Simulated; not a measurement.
# V_C (+2) in a 54-atom cell of SiC (F-43m), part 2 of 2

One charge state (+2) of a vacancy in SiC (F-43m), run in a cell of 54 host atoms with 1 C taken out.

Plane-wave PAW DFT, r2SCAN; relaxation and single points of a defect supercell at fixed charge in a uniform background.

So far: Set-up; Relaxing the atoms, r2SCAN.

### Step 3. Levels and charges at this geometry

Level of this step: plane-wave PAW DFT, r2SCAN; single point of a charged defect supercell on the structure relaxed with r2SCAN; PAW set soft_1.

This run also reports how far each state near the gap is spread.

Input file qp2.point/input.yaml:

```yaml
crystal:
  checkpoint: "../qp2.relax.run"
  host: checkpoint
total_charge: 2
basis:
  ecutwfc: 500
  xc_grid: 2
hamiltonian:
  xc: r2scan
  pseudopotentials: { kind: paw, paw: { folder: soft_1 } }
kpoints:
  mp_grid: { grid: [2, 2, 2], shift: [0.5, 0.5, 0.5] }
scf:
  occupations: { method: fixed }
  max_iter: 60
output:
  forces: true
  eigenvalues: true
  charged_corrections:
    epsilon: 7.06
    static_epsilon: 10.43
    defect_position: [0.416667, 0.416667, 0.416667]
  eigenstates: { localisation: true }
  populations: true
checkpoint:
  read: "../qp2.relax.run"
  write: "../qp2.point.run"
  compress: false
  write_wavefunctions: false
  write_every: 100000
```

Run with:

```console
dft run input.yaml --threads 4 --pin off --max-ram 7536MiB --backend cpu --events-out ev --progress --plain --runs-dir out
```

Numbers of over 12 decimals in the logs are rounded to 6 here.

The program printed:

```text
[...]
Warning: the atoms were moved onto the symmetric positions of the space group found under crystal.symmetry.tolerance 1.0e-5 (fractional; [...]
Warning: checkpoint.read: the run can stay near the saved state's solution: 42 site(s) moved relative to the saved geometry (max |Δs| = 8.159e-6 fractional); [...]
crystal.checkpoint: the structure is that of <dir>, a `relax` run, at its step 5: its result, under r2scan at a charge of 2 e; 53 atoms read, 0 with a starting moment; crystal.structure_sha256 for this input is
[...]
Crystal: 53 atoms, lattice volume = 609.897 Å³
Basis set: ecut = 500 eV, 15473 PW (Γ), exchange–correlation on 144×144×144 points (8 copies of the dense FFT grid, shifted against one another)
Bands: 158, of which v1, the nominal top of the filled ones, is band 105 counted from 1 (104 counted from 0)
Symmetry: 2 space group operations
[...]
k-points: 3 of 8 (time reversal used)
[...]
SCF iter   1: F=—  HF=-23826.278962 eV  |F-HF|=—  |Δ(HF+E_count)|=         —  Δρ=1.15e-6  dr2=7.74e-9  dr2_τ=1.58e-7  ethr=1.23e-7  ⟨swp⟩=4.0  Hψ=3077  notcnv=0  defer=152
eigensolver tolerance schedule: the retry pair's looser diagonalisation over-reported the residual by 33270.38 of it (diagonalisation noise at an unbounded share of the residual, at the tolerance the schedule requests for it); [...]
[...]
SCF iter   2: F=—  HF=-23826.278739 eV  |F-HF|=—  |Δ(HF+E_count)|=   2.23e-4  Δρ=7.66e-7  dr2=3.66e-9  dr2_τ=1.66e-10  ethr=3.69e-12  ⟨swp⟩=16.0  Hψ=4148  notcnv=0
SCF iter   3: F=-23826.278739 eV  HF=-23826.278739 eV  |F-HF|=9.28e-10  |Δ(HF+E_count)|=  9.97e-10  Δρ=4.10e-7  dr2=9.81e-10  dr2_τ=2.04e-11  ethr=1.74e-12  ⟨swp⟩=1.3  Hψ=1119  notcnv=0
SCF 1 converged in 3 iterations: F = -23826.278739 eV  dr2 = 9.81e-10
[...]
SCF converged after 3 iterations
Free energy (F): -23826.278739 eV
[...]
Internal energy: -23826.278739 eV  (E = F + TS)
E sigma→0 (E₀):  -23826.278739 eV
Fermi energy:    7.916263 eV
[...]
--- Forces (eV/Å), atoms counted from 1 ---
  atom   1  Si    -0.00151686    -0.00151686    -0.00246547
  atom   2  C      0.00013609     0.00013609    -0.00003193
  [... 23 atoms left out ...]
  atom  26  C      0.00127820     0.00127820    -0.00100148
  atom  27  Si    -0.00509865    -0.00509865    -0.00421818
  atom  28  Si     0.00534355     0.00534355    -0.00472607
  [... 2 atoms left out ...]
  atom  31  C      0.00072580     0.00088752    -0.00112902
  atom  32  Si     0.00651326    -0.00819713     0.00830573
  atom  33  C     -0.00065748     0.00004562    -0.00065602
  [... 5 atoms left out ...]
  atom  39  C      0.00066575    -0.00065687    -0.00037461
  [... 3 atoms left out ...]
  atom  43  C      0.00088752     0.00072580    -0.00112902
  atom  44  Si    -0.00819713     0.00651326     0.00830573
  atom  45  C      0.00004562    -0.00065748    -0.00065602
  [... 8 atoms left out ...]
  max |Σ_I F_I| component: 6.99e-4 eV/Å
--- Charged-cell corrections in eV (Makov–Payne, q = +2.000 e, ε = 7.060 of the electrons, 10.430 with the ions) ---
[...]
E_corr1          = +1.389306  (monopole, q²α_M/2εL)
  F Makov-Payne    = n/a  (the rows are of the electrons' constant alone; dft place-levels tells what screens the charge)
[...]
--- Band table (eV) ---
[...]
[... further k-points left out ...]
--- Löwdin populations: 53 sites ---
  site symbol       q [e]
     0     Si      2.9760
     1      C      4.9039
  [... 23 atoms left out ...]
    25      C      4.8779
    26     Si      3.1283
    27     Si      3.1122
  [... 2 atoms left out ...]
    30      C      4.8802
    31     Si      3.1127
    32      C      4.8781
  [... 5 atoms left out ...]
    38      C      4.8802
  [... 3 atoms left out ...]
    42      C      4.8802
    43     Si      3.1127
    44      C      4.8781
  [... 8 atoms left out ...]
  spilling = 0.009625 (of n_electrons = 210.000000)
```

Wall time 31 s (4 threads of Arm Neoverse V1, shared host); peak memory 2.1 GiB.

Reading the cycles: dr2 is the Hartree energy of the density residual (eV), the measure of convergence; HF is the Harris–Foulkes estimate of the energy, which meets the free energy F at convergence.

States next to the filling edge at the first k-point, on the run's own zero (eigenstates.tsv). The participation number counts the atoms that a state is spread over, of 53; bands count from 0.

```tsv
spin	band	energy (eV)	occupation	participation	largest share on	share
both	99	7.264	2.00	38.4	C12	0.04
both	100	7.366	2.00	41.3	C53	0.05
both	101	7.418	2.00	37.6	C49	0.05
both	102	7.418	2.00	37.6	C18	0.05
both	103	7.916	2.00	31.9	C51	0.05
both	104	7.916	2.00	31.9	C14	0.05
both	105	10.397	0.00	7.8	Si27	0.32
both	106	10.721	0.00	16.7	Si28	0.20
both	107	10.721	0.00	16.7	Si32	0.15
both	108	11.056	0.00	47.9	Si27	0.05
both	109	11.257	0.00	32.0	Si32	0.09
```

Under r2SCAN at the first k-point of a 2×2×2 shifted mesh, the highest filled state is spread over 32 of 53 atoms, and the lowest empty one, 2.48 eV above it, is spread over 8 of 53 atoms.

Löwdin populations of the atoms near the centre, and their excess over far atoms of the same element, which can also hold differences between inequivalent host sites (the log counts sites from 0):

```tsv
atom	distance from the centre (Å)	electrons	excess
Si44	2.12	3.113	0.138
Si27	2.12	3.128	0.153
Si32	2.13	3.113	0.138
Si28	2.14	3.112	0.137
C45	3.17	4.878	-0.024
C43	3.17	4.880	-0.022
C39	3.17	4.880	-0.022
C33	3.17	4.878	-0.024
```

From the caveats of place-levels on the r2SCAN run of this state at a 2×2×2 shifted mesh, each cut to its opening words:

- charge +2: it parts from the run at its places by a charge that spreads by about 1.4 Å along one vector (1.3 Å or more is wide), by its potential at epsilon 7.06, taken [...]
- charge +2: its alignment with the host at atomic sites is doubtful: the mean over the far sites moves by -0.2259 eV from their farther parts to their nearer, more than [...]

### Step 4. Results

```yaml
charge: +2
total_moment: none, the run has no spin polarisation
energy_gained_in_the_first_finished_relaxation_of_this_state_as_set_up: 2.26 eV, from the randomly displaced start
largest_displacement_from_the_ideal_sites: 0.19 Å
atoms_nearest_to_the_centre: Si 2.12, Si 2.12, Si 2.13, Si 2.14, C 3.17, C 3.17, C 3.17, C 3.17, C 3.17, C 3.17, C 3.17, C 3.17, C 3.18, C 3.18 Å
highest_filled_state_at_the_first_k_point: spread over 32 of 53 atoms
lowest_empty_state_at_the_first_k_point: 2.48 eV above it, spread over 8 of 53 atoms
```

In words: At charge +2 the cell relaxes by 2.26 eV from its start (a figure that depends in part on that start) in its first finished relaxation; after the last one (r2SCAN) atoms stand up to 0.19 Å from the ideal sites; at the first k-point the highest filled state is spread over 32 of 53 atoms and the lowest empty one lies 2.48 eV above it. place-levels (r2SCAN) holds charge +2 at 0 μB, and puts (+2/+1) at 1.17 eV above the valence top, with a gap of 1.76 eV. The energy fell by 2.258 eV from the randomly displaced start; against the sites as typed, Si28 ends farthest off, by 0.19 Å, once the mean shift is taken out. Against a neutral run at the same places, place-levels reads the difference in charge as wide (1.40 Å where it is widest against the cell, wide from 1.35 Å); the carrier so read can be that of either run. Limits: r2SCAN makes the gap too small and tends to spread out bound carriers.

[Logs are printed without paths, hosts, clocks, repeated set-up lines and the standing remarks that a program may print on its own settings, such as how far it seeks lower states.]

[Hosts, paths, dates, database ids (printed as entryN), source tags and the programs' standing remarks are cut or masked in the printed files.]

[A defect's name tells the site on which it was built; relaxed atoms can leave that site.]

[For some hosts the program warned that the k-mesh of the response run may be too coarse for force constants and the static dielectric constant; such warnings are not shown here.]
